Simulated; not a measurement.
**H_O (+1) in a 80-atom cell of In2O3 (R-3c)**

One charge state (+1) of a hydrogen on a lattice site in In2O3 (R-3c), run in a cell of 80 host atoms with 1 O taken out and 1 H put in.

Calculated with an electronic-structure code; plane-wave PAW DFT, r2SCAN; relaxation and single points of a defect supercell at fixed charge in a uniform background.

## Step 1: The starting structure

The cell holds 80 atoms: 32 In, 47 O and 1 H. Cell: a = 11.607 Å, b = 11.607 Å, c = 11.607 Å, α = 56.7°, β = 56.7°, γ = 56.7°. It derives from In2O3 (space group R-3c). Nearest the centre at fractional (0.523, 0.375, 0.727): H55 at 0.00 Å, In74 at 2.13 Å, In53 at 2.13 Å, In12 at 2.26 Å, In11 at 2.26 Å, O6 at 2.83 Å, O37 at 2.83 Å, O38 at 2.95 Å. The cell carries charge +1.

The host's dielectric constants go in as inputs: (5.22, 5.22, 4.98) for the electrons alone, (12.14, 12.14, 15.15) with the ions, computed on the host (DFPT, PBEsol, on the r2SCAN cell), and a cell off the functional's own equilibrium shifts the ionic part.

The cell's shortest repeat is 11.0 Å.

## Step 2: Relaxing the atoms, r2SCAN

Each atom starts 0.05 Å or so off its site in a random direction: a symmetric start keeps its symmetry, and would miss off-centre moves and Jahn–Teller distortions. Forces are taken at one point at (¼, ¼, ¼). The cell holds 1 electron fewer than the neutral one, with a uniform background that keeps it neutral on the whole.

The input, qp1.relax/input.yaml:

```yaml
crystal:
  lattice:
    - [5.50869548, 3.18044685, 9.70899349]
    - [-5.50869548, 3.18044685, 9.70899349]
    - [0.0, -6.36089361, 9.70899352]
  atoms:
    - { symbol: In, position: [0.32146711, 0.32146711, 0.32146711] }
    - { symbol: In, position: [0.42853289, 0.42853289, 0.42853289] }
    - { symbol: In, position: [0.17853289, 0.17853289, 0.17853289] }
    - { symbol: In, position: [0.07146711, 0.07146711, 0.07146711] }
    - { symbol: O, position: [0.02329444, 0.375, 0.22670556] }
    - { symbol: O, position: [0.375, 0.22670556, 0.02329444] }
    - { symbol: O, position: [0.22670556, 0.02329444, 0.375] }
    - { symbol: O, position: [0.47670556, 0.125, 0.27329444] }
    - { symbol: O, position: [0.27329444, 0.47670556, 0.125] }
    - { symbol: O, position: [0.125, 0.27329444, 0.47670556] }
    - { symbol: In, position: [0.32146711, 0.32146711, 0.82146711] }
    - { symbol: In, position: [0.42853289, 0.42853289, 0.92853289] }
    - { symbol: In, position: [0.17853289, 0.17853289, 0.67853289] }
    - { symbol: In, position: [0.07146711, 0.07146711, 0.57146711] }
    - { symbol: O, position: [0.02329444, 0.375, 0.72670556] }
    - { symbol: O, position: [0.375, 0.22670556, 0.52329444] }
    - { symbol: O, position: [0.22670556, 0.02329444, 0.875] }
    - { symbol: O, position: [0.47670556, 0.125, 0.77329444] }
    - { symbol: O, position: [0.27329444, 0.47670556, 0.625] }
    - { symbol: O, position: [0.125, 0.27329444, 0.97670556] }
    - { symbol: In, position: [0.32146711, 0.82146711, 0.32146711] }
    - { symbol: In, position: [0.42853289, 0.92853289, 0.42853289] }
    - { symbol: In, position: [0.17853289, 0.67853289, 0.17853289] }
    - { symbol: In, position: [0.07146711, 0.57146711, 0.07146711] }
    - { symbol: O, position: [0.02329444, 0.875, 0.22670556] }
    - { symbol: O, position: [0.375, 0.72670556, 0.02329444] }
    - { symbol: O, position: [0.22670556, 0.52329444, 0.375] }
    - { symbol: O, position: [0.47670556, 0.625, 0.27329444] }
    - { symbol: O, position: [0.27329444, 0.97670556, 0.125] }
    - { symbol: O, position: [0.125, 0.77329444, 0.47670556] }
    - { symbol: In, position: [0.32146711, 0.82146711, 0.82146711] }
    - { symbol: In, position: [0.42853289, 0.92853289, 0.92853289] }
    - { symbol: In, position: [0.17853289, 0.67853289, 0.67853289] }
    - { symbol: In, position: [0.07146711, 0.57146711, 0.57146711] }
    - { symbol: O, position: [0.02329444, 0.875, 0.72670556] }
    - { symbol: O, position: [0.375, 0.72670556, 0.52329444] }
    - { symbol: O, position: [0.22670556, 0.52329444, 0.875] }
    - { symbol: O, position: [0.47670556, 0.625, 0.77329444] }
    - { symbol: O, position: [0.27329444, 0.97670556, 0.625] }
    - { symbol: O, position: [0.125, 0.77329444, 0.97670556] }
    - { symbol: In, position: [0.82146711, 0.32146711, 0.32146711] }
    - { symbol: In, position: [0.92853289, 0.42853289, 0.42853289] }
    - { symbol: In, position: [0.67853289, 0.17853289, 0.17853289] }
    - { symbol: In, position: [0.57146711, 0.07146711, 0.07146711] }
    - { symbol: O, position: [0.52329444, 0.375, 0.22670556] }
    - { symbol: O, position: [0.875, 0.22670556, 0.02329444] }
    - { symbol: O, position: [0.72670556, 0.02329444, 0.375] }
    - { symbol: O, position: [0.97670556, 0.125, 0.27329444] }
    - { symbol: O, position: [0.77329444, 0.47670556, 0.125] }
    - { symbol: O, position: [0.625, 0.27329444, 0.47670556] }
    - { symbol: In, position: [0.82146711, 0.32146711, 0.82146711] }
    - { symbol: In, position: [0.92853289, 0.42853289, 0.92853289] }
    - { symbol: In, position: [0.67853289, 0.17853289, 0.67853289] }
    - { symbol: In, position: [0.57146711, 0.07146711, 0.57146711] }
    - { symbol: H, position: [0.52329444, 0.375, 0.72670556] }
    - { symbol: O, position: [0.875, 0.22670556, 0.52329444] }
    - { symbol: O, position: [0.72670556, 0.02329444, 0.875] }
    - { symbol: O, position: [0.97670556, 0.125, 0.77329444] }
    - { symbol: O, position: [0.77329444, 0.47670556, 0.625] }
    - { symbol: O, position: [0.625, 0.27329444, 0.97670556] }
    - { symbol: In, position: [0.82146711, 0.82146711, 0.32146711] }
    - { symbol: In, position: [0.92853289, 0.92853289, 0.42853289] }
    - { symbol: In, position: [0.67853289, 0.67853289, 0.17853289] }
    - { symbol: In, position: [0.57146711, 0.57146711, 0.07146711] }
    - { symbol: O, position: [0.52329444, 0.875, 0.22670556] }
    - { symbol: O, position: [0.875, 0.72670556, 0.02329444] }
    - { symbol: O, position: [0.72670556, 0.52329444, 0.375] }
    - { symbol: O, position: [0.97670556, 0.625, 0.27329444] }
    - { symbol: O, position: [0.77329444, 0.97670556, 0.125] }
    - { symbol: O, position: [0.625, 0.77329444, 0.47670556] }
    - { symbol: In, position: [0.82146711, 0.82146711, 0.82146711] }
    - { symbol: In, position: [0.92853289, 0.92853289, 0.92853289] }
    - { symbol: In, position: [0.67853289, 0.67853289, 0.67853289] }
    - { symbol: In, position: [0.57146711, 0.57146711, 0.57146711] }
    - { symbol: O, position: [0.52329444, 0.875, 0.72670556] }
    - { symbol: O, position: [0.875, 0.72670556, 0.52329444] }
    - { symbol: O, position: [0.72670556, 0.52329444, 0.875] }
    - { symbol: O, position: [0.97670556, 0.625, 0.77329444] }
    - { symbol: O, position: [0.77329444, 0.97670556, 0.625] }
    - { symbol: O, position: [0.625, 0.77329444, 0.97670556] }
  host:
    repeats: [2, 2, 2]
    atoms:
      - { symbol: In, position: [0.64293421, 0.64293421, 0.64293421] }
      - { symbol: In, position: [0.85706579, 0.85706579, 0.85706579] }
      # ... 8 more atoms of the perfect host
total_charge: 1
basis:
  ecutwfc: 500
  xc_grid: 2
hamiltonian:
  xc: r2scan
  pseudopotentials: { kind: paw, paw: { folder: soft_1 } }
kpoints:
  mp_grid: { grid: [1, 1, 1], shift: [0.25, 0.25, 0.25] }
scf:
  occupations: { method: fixed }
  max_iter: 100
output:
  forces: true
  charged_corrections:
    epsilon: [5.22, 5.22, 4.98]
    static_epsilon: [12.14, 12.14, 15.15]
    defect_position: [0.523294, 0.375, 0.726706]
relax:
  f_tol: 0.02
  max_steps: 80
  random_displacement: { amplitude: 0.05, seed: 8677 }
checkpoint:
  write: "../qp1.relax.run"
  compress: false
  write_wavefunctions: true
  write_every: 100000
```

The run is started by

```sh
$ dft run input.yaml --threads 4 --pin off --max-ram 15073MiB --backend cpu --events-out ev --progress --plain --runs-dir out
```

Numbers of over 12 decimals in the logs are rounded to 6 here.

The log of the run:

```text
[... repeated set-up lines and file paths are left out, and long positions are rounded to six places ...]
Engine: dft, aarch64-unknown-linux-gnu
Pseudopotentials: kind: paw
Pseudopotential: In, paw, valence charge 13, recommended cutoff 500 eV (meta_gga), soft_1/In.paw
Pseudopotential: O, paw, valence charge 6, recommended cutoff 500 eV (meta_gga), soft_1/O.paw
Pseudopotential: H, paw, valence charge 1, recommended cutoff 500 eV (meta_gga), soft_1/H.paw
Functional definition: r2SCAN
  parameter k0 = 0.174
  parameter k1 = 0.065
  parameter a1 = 4.9479
  exchange = r2scan_x(k0 = k0, k1 = k1, a1 = a1)
  correlation = r2scan_c
Crystal: 80 atoms, lattice volume = 1020.616 Å³
Basis set: ecut = 500 eV, 25859 PW (Γ), exchange–correlation on 180×180×180 points (8 copies of the dense FFT grid, shifted against one another)
Bands: 429, of which v1, the nominal top of the filled ones, is band 349 counted from 1 (348 counted from 0)
Symmetry: 1 space group operations
k-points: 1
Non-local potential: In, projectors of the file, l = 0: 2, l = 1: 2, l = 2: 2, l = 3: 1
Non-local potential: O, projectors of the file, l = 0: 2, l = 1: 2, l = 2: 1
Non-local potential: H, projectors of the file, l = 0: 2, l = 1: 1
PAW form: soft (Blöchl's): semilocal exchange-correlation on the pseudo side does not see the compensation charge
PAW frozen core: In, regenerated for the run's functional (the file was generated under x = pbe(κ = 0.804, μ = 0.219515), c = pbe(β = 0.066725))
PAW frozen core: O, regenerated for the run's functional (the file was generated under x = pbe(κ = 0.804, μ = 0.219515), c = pbe(β = 0.066725))
PAW one-centre angular grid: In, 590 points (default); XC on 160 Gauss nodes
PAW one-centre angular grid: O, 302 points (default); XC on 160 Gauss nodes
PAW one-centre angular grid: H, 302 points (default); XC on 160 Gauss nodes
Initial density: superposition of atomic densities (chi_scale 0.1, normalization cell, long waves kept (reshape's long-wave potential 0.33 eV rms))
Initial wavefunctions: pseudopotential atomic-orbital guess
Functional: x = r2scan, c = r2scan; τ floored in thin density (d = 2e-4 eV/Å³)
SCF iter   1: F=—  HF=-206355.279618 eV  |F-HF|=—  |Δ(HF+E_count)|=         —  Δρ=7.55e-2  dr2=4.30e1  dr2_τ=3.61e0  ethr=3.10e-3  ⟨swp⟩=5.0  Hψ=1236  notcnv=0  defer=78
preconditioner: auto → Resta (q_TF=auto, 2.561 Å⁻¹)  ε∞=4.0  [insulator: Δε(μ)=2.283 eV  Ē_g=17.733 eV  n_scr=294 (ndim 8)  ℏωp=30.7 eV  f_vac=0.000  ε∞_Penn≈4.0]
SCF iter   2: F=—  HF=-206349.265582 eV  |F-HF|=—  |Δ(HF+E_count)|=    6.01e0  Δρ=3.89e-2  dr2=1.06e1  dr2_τ=4.90e-1  ethr=3.10e-3  ⟨swp⟩=3.0  Hψ=819  notcnv=0  defer=76
SCF iter   3: F=—  HF=-206348.519822 eV  |F-HF|=—  |Δ(HF+E_count)|=   7.46e-1  Δρ=8.09e-3  dr2=8.20e-1  dr2_τ=7.44e-2  ethr=1.51e-3  ⟨swp⟩=4.0  Hψ=697  notcnv=0  defer=78
SCF iter   4: F=—  HF=-206348.454467 eV  |F-HF|=—  |Δ(HF+E_count)|=   6.54e-2  Δρ=3.64e-3  dr2=8.99e-2  dr2_τ=1.28e-2  ethr=1.18e-4  ⟨swp⟩=2.0  Hψ=814  notcnv=0  defer=78
SCF iter   5: F=—  HF=-206348.462655 eV  |F-HF|=—  |Δ(HF+E_count)|=   8.19e-3  Δρ=1.00e-3  dr2=9.31e-3  dr2_τ=5.17e-4  ethr=1.29e-5  ⟨swp⟩=2.0  Hψ=688  notcnv=0  defer=78
SCF iter   6: F=—  HF=-206348.466879 eV  |F-HF|=—  |Δ(HF+E_count)|=   4.22e-3  Δρ=7.50e-4  dr2=4.76e-3  dr2_τ=5.14e-4  ethr=1.33e-6  ⟨swp⟩=2.0  Hψ=704  notcnv=0  defer=78
SCF iter   7: F=—  HF=-206348.465919 eV  |F-HF|=—  |Δ(HF+E_count)|=   9.59e-4  Δρ=1.16e-4  dr2=1.24e-4  dr2_τ=1.13e-5  ethr=6.82e-7  ⟨swp⟩=2.0  Hψ=704  notcnv=0  defer=78
SCF iter   8: F=—  HF=-206348.465980 eV  |F-HF|=—  |Δ(HF+E_count)|=   6.05e-5  Δρ=4.56e-5  dr2=1.95e-5  dr2_τ=1.54e-6  ethr=1.78e-8  ⟨swp⟩=2.0  Hψ=699  notcnv=0  defer=78
SCF iter   9: F=-206348.465977 eV  HF=-206348.465979 eV  |F-HF|=2.32e-6  |Δ(HF+E_count)|=   7.78e-7  Δρ=2.19e-5  dr2=4.26e-6  dr2_τ=4.36e-7  ethr=1.43e-9  ⟨swp⟩=4.0  Hψ=1267  notcnv=0
SCF 1 converged in 9 iterations: F = -206348.465977 eV  dr2 = 4.26e-6
  greatest PAW one-centre occupation: 0.990 electrons in one spin orbital (limit 2), on the In atom at site 50 (counted from 0), in its partial waves of l = 2
relax step   1: F+E_penalty+E_count = -206348.46597682 eV  Δ(F+E_penalty+E_count) = +0.000e0 eV  max|allowed force component| = 1.264e0 eV/Å  Δτ_max = 0.0000 Å  (9 SCF iters, dr2 threshold 1.00e-5 eV, accepted)
[... the SCF cycles and remarks between the steps are left out from here to the last step ...]
relax step   2: F+E_penalty+E_count = -206349.84622688 eV  Δ(F+E_penalty+E_count) = -1.380e0 eV  max|allowed force component| = 5.791e-1 eV/Å  Δτ_max = 0.1946 Å  (7 SCF iters, dr2 threshold 9.99e-5 eV, accepted)
relax step   3: F+E_penalty+E_count = -206350.06448738 eV  Δ(F+E_penalty+E_count) = -2.183e-1 eV  max|allowed force component| = 2.411e-1 eV/Å  Δτ_max = 0.1138 Å  (6 SCF iters, dr2 threshold 2.10e-5 eV, accepted)
relax step   4: F+E_penalty+E_count = -206350.13729165 eV  Δ(F+E_penalty+E_count) = -7.280e-2 eV  max|allowed force component| = 4.819e-2 eV/Å  Δτ_max = 0.0407 Å  (6 SCF iters, dr2 threshold 1.01e-5 eV, accepted)
SCF iter   1: F=—  HF=-206350.136462 eV  |F-HF|=—  |Δ(HF+E_count)|=         —  Δρ=5.27e-4  dr2=2.18e-3  dr2_τ=9.08e-3  ethr=4.70e-6  ⟨swp⟩=5.0  Hψ=986  notcnv=0  defer=78
SCF iter   2: F=—  HF=-206350.137418 eV  |F-HF|=—  |Δ(HF+E_count)|=   9.56e-4  Δρ=2.45e-4  dr2=4.77e-4  dr2_τ=2.23e-5  ethr=3.13e-7  ⟨swp⟩=2.0  Hψ=770  notcnv=0  defer=78
SCF iter   3: F=—  HF=-206350.137420 eV  |F-HF|=—  |Δ(HF+E_count)|=   1.52e-6  Δρ=8.62e-5  dr2=8.20e-5  dr2_τ=7.58e-6  ethr=6.83e-8  ⟨swp⟩=2.0  Hψ=653  notcnv=0  defer=76
SCF iter   4: F=—  HF=-206350.138919 eV  |F-HF|=—  |Δ(HF+E_count)|=   1.50e-3  Δρ=4.02e-5  dr2=1.48e-5  dr2_τ=1.90e-6  ethr=1.17e-8  ⟨swp⟩=2.0  Hψ=695  notcnv=0  defer=76
SCF iter   5: F=—  HF=-206350.138918 eV  |F-HF|=—  |Δ(HF+E_count)|=   1.32e-6  Δρ=8.75e-6  dr2=7.52e-7  dr2_τ=5.85e-8  ethr=2.12e-9  ⟨swp⟩=2.0  Hψ=679  notcnv=0  defer=76
SCF iter   6: F=—  HF=-206350.138918 eV  |F-HF|=—  |Δ(HF+E_count)|=   3.55e-7  Δρ=5.59e-6  dr2=2.49e-7  dr2_τ=2.96e-8  ethr=1.08e-10  ⟨swp⟩=2.0  Hψ=702  notcnv=0  defer=76
SCF iter   7: F=-206350.138918 eV  HF=-206350.138918 eV  |F-HF|=5.76e-9  |Δ(HF+E_count)|=   7.39e-9  Δρ=1.82e-6  dr2=2.97e-8  dr2_τ=2.51e-9  ethr=1.43e-11  ⟨swp⟩=4.0  Hψ=1268  notcnv=0
SCF 5 converged in 7 iterations: F = -206350.138918 eV  dr2 = 2.97e-8
relax step   5: F+E_penalty+E_count = -206350.13891841 eV  Δ(F+E_penalty+E_count) = -1.627e-3 eV  max|allowed force component| = 1.400e-2 eV/Å  Δτ_max = 0.0201 Å  (7 SCF iters, accepted)
NSCF: frozen V_eff on 1 k-points
the band table was solved once a step of the walk had ended and its energy, with any forces and stress, was formed, with the checks that follow a solve (1672 applications of the Hamiltonian). They found nothing against the state; [...]
iter 1 solved again at ethr=4.28e-12 eV; its pass at ethr=3.10e-3 eV (dr2=2.99e-8 eV) is discarded
SCF iter   1: F=—  HF=-206350.138918 eV  |F-HF|=—  |Δ(HF+E_count)|=         —  Δρ=1.82e-6  dr2=2.98e-8  dr2_τ=2.51e-9  ethr=4.28e-12  ⟨swp⟩=2.0  Hψ=1540  notcnv=0
SCF iter   2: F=-206350.138918 eV  HF=-206350.138918 eV  |F-HF|=2.21e-9  |Δ(HF+E_count)|=   2.12e-9  Δρ=8.63e-7  dr2=7.25e-9  dr2_τ=5.81e-10  ethr=4.26e-12  ⟨swp⟩=3.0  Hψ=924  notcnv=0
SCF 6 converged in 2 iterations: F = -206350.138918 eV  dr2 = 7.25e-9
NSCF: frozen V_eff on 1 k-points
the band table was solved once a step of the walk had ended and its energy, with any forces and stress, was formed, with the checks that follow a solve (1189 applications of the Hamiltonian). They found nothing against the state; [...]
SCF converged after 2 iterations
Free energy (F): -206350.138918 eV
Harris-Foulkes:  -206350.138918 eV  (|F-HF|=2.21e-9)
Internal energy: -206350.138918 eV  (E = F + TS)
E sigma→0 (E₀):  -206350.138918 eV
Fermi energy:    8.410225 eV
--- Per-component energies (eV) ---
  E_band       = -269.308401
  E_kinetic    = 15032.981313
  E_local      = -45306.254253  (includes V_loc(G=0)·N_el)
  E_nonlocal   = 13005.878638
  E_hartree    = 17887.068443
  E_xc         = -7489.949589
  E_vxc        = -7742.407739  (∫ρ·V_xc dr)
  E_paw        = -143451.551107  (= ΣΔE_a)
  E_vpaw       = -11532.649979  (= ΣTr[D̂ρ^β])
  E_aug_tail   = 0.009162  (compensation charges beyond the density's cutoff)
  E_vtau       = 498.997573  (kinetic-family band-sum trace: ∫τ·v_τ [+ j·A + Jᵃ·Aᵃ] dr)
  E_ewald      = -56057.717878
  E_core_change = 29.396354  (= ΣΔE_core)
  E_smearing   = -0.000000  (= −TS)
  E_closure    = -0.000000  (closes the sum)
  E_deformation_potential = 17.615503  (in the stress; not in F)
  Σ components = -206350.138918   (vs F -206350.138918, Δ=0.00e0)
--- Forces (eV/Å), atoms counted from 1 ---
  atom   1  In    -0.00644513     0.00608591    -0.01271896
  atom   2  In     0.00831324     0.00229864     0.00318747
  [... 3 atoms left out ...]
  atom   6  O      0.00059615     0.00225155     0.00204652
  [... 4 atoms left out ...]
  atom  11  In    -0.00233878    -0.01398937    -0.01060876
  atom  12  In     0.00913167    -0.00235743     0.00730919
  [... 5 atoms left out ...]
  atom  18  O     -0.00957354    -0.00503116     0.00694803
  [... 18 atoms left out ...]
  atom  37  O      0.00719683     0.00353249    -0.00846837
  atom  38  O     -0.00298541     0.00017253    -0.00786356
  [... 14 atoms left out ...]
  atom  53  In    -0.00120750    -0.00037901     0.01335175
  [... 1 atom left out ...]
  atom  55  H     -0.01255015    -0.00845539    -0.01322745
  [... 3 atoms left out ...]
  atom  59  O     -0.00252597     0.00371306     0.00575530
  [... 14 atoms left out ...]
  atom  74  In     0.01309734     0.00440426     0.00591170
  [... 6 atoms left out ...]
  max |Σ_I F_I| component: 7.32e-4 eV/Å
--- Charged-cell corrections in eV (Makov–Payne, q = +1.000 e, ε = [12.140, 12.140, 15.150]) ---
  F (periodic)     = -206350.138918  (uncorrected; the corrections below are reported, never added to it)
  E_corr1          = +0.158000  (monopole, q²α_M/2ε̄L, of the cell on which ε is isotropic)
  F Makov-Payne    = -206349.980919  (F + E_corr1; no measured alignment; for a localised charge, not one spread in a band: unchecked)
  no potential alignment in this run, which stands beside a crystal: run the host's input off dft write-host-input, and read the two finished runs by dft place-levels (neither reads a slab, a wire or a sheet, whose cell leaves a vacuum)
--- Band table (eV) ---
  k-point 0: bands = ["-10.0056", "-9.7387", "-9.6712", "-9.6410", [... 421 left out ...] "19.5953", "19.6638", "19.7758", "19.8354"]
--- Relaxed structure (5 steps of the walk, 5 accepted, 0 SCFs on fresh bases) ---
  F+E_penalty+E_count = -206350.13891841 eV   max|allowed force component| = 1.400e-2 eV/Å
  atoms:
    - { symbol: In, position: [0.320016, 0.321002, 0.325827] }
    - { symbol: In, position: [0.428667, 0.429287, 0.428043] }
    [... 3 atoms left out ...]
    - { symbol: O, position: [0.377616, 0.231835, 0.014194] }
    [... 4 atoms left out ...]
    - { symbol: In, position: [0.309964, 0.319026, 0.827200] }
    - { symbol: In, position: [0.422286, 0.432158, 0.939897] }
    [... 5 atoms left out ...]
    - { symbol: O, position: [0.475748, 0.129689, 0.773292] }
    [... 18 atoms left out ...]
    - { symbol: O, position: [0.235415, 0.519349, 0.872040] }
    - { symbol: O, position: [0.476337, 0.621305, 0.773980] }
    [... 14 atoms left out ...]
    - { symbol: In, position: [0.680666, 0.175409, 0.675590] }
    [... 1 atom left out ...]
    - { symbol: H, position: [0.547925, 0.375251, 0.702684] }
    [... 3 atoms left out ...]
    - { symbol: O, position: [0.772301, 0.477242, 0.624827] }
    [... 14 atoms left out ...]
    - { symbol: In, position: [0.573862, 0.575590, 0.569060] }
    [... 6 atoms left out ...]
```

Run time: 3.3 min. Hardware: 4 threads of Arm Neoverse V2, shared host; peak memory 3.7 GiB.

Step by step:

| step | energy less that of the first step (eV) | largest force component (eV/Å) |
| --- | --- | --- |
| 1 | 0.0000 | 1.2640 |
| 2 | -1.3802 | 0.5791 |
| 3 | -1.5985 | 0.2411 |
| 4 | -1.6713 | 0.0482 |
| 5 | -1.6729 | 0.0140 |

The atoms that moved most (Å, from the sites as typed, ahead of the random displacement, the mean shift of all atoms taken out):

| atom | dx | dy | dz | length |
| --- | --- | --- | --- | --- |
| H55 | 0.139 | 0.231 | 0.007 | 0.270 |
| In12 | -0.050 | -0.081 | 0.083 | 0.127 |
| In11 | -0.045 | -0.082 | -0.081 | 0.124 |
| O6 | -0.009 | 0.082 | -0.015 | 0.084 |
| O37 | 0.075 | 0.033 | 0.016 | 0.083 |
| O9 | -0.028 | -0.061 | 0.009 | 0.068 |
| O20 | -0.037 | -0.054 | -0.009 | 0.066 |
| O19 | 0.040 | 0.001 | 0.051 | 0.065 |

The largest force component ends at 0.0140 eV/Å, within the tolerance of 0.02 eV/Å. The energy fell by 1.67 eV, counted from the randomly displaced start.

Neighbours of H55 at the end:

| atom | distance (Å) |
| --- | --- |
| In53 | 2.048 |
| In74 | 2.048 |
| In12 | 2.583 |
| In11 | 2.589 |
| O59 | 2.937 |
| O50 | 2.949 |
| O38 | 2.961 |
| O18 | 2.966 |
| O6 | 2.983 |
| O37 | 2.988 |

(Continued in part 2 of 2.)

[Logs are printed without paths, hosts, clocks, repeated set-up lines and the standing remarks that a program may print on its own settings, such as how far it seeks lower states.]

[Hosts, paths, dates, database ids (printed as entryN), source tags and the programs' standing remarks are cut or masked in the printed files.]

[A defect's name tells the site on which it was built; relaxed atoms can leave that site.]

[For some hosts the program warned that the k-mesh of the response run may be too coarse for force constants and the static dielectric constant; such warnings are not shown here.]
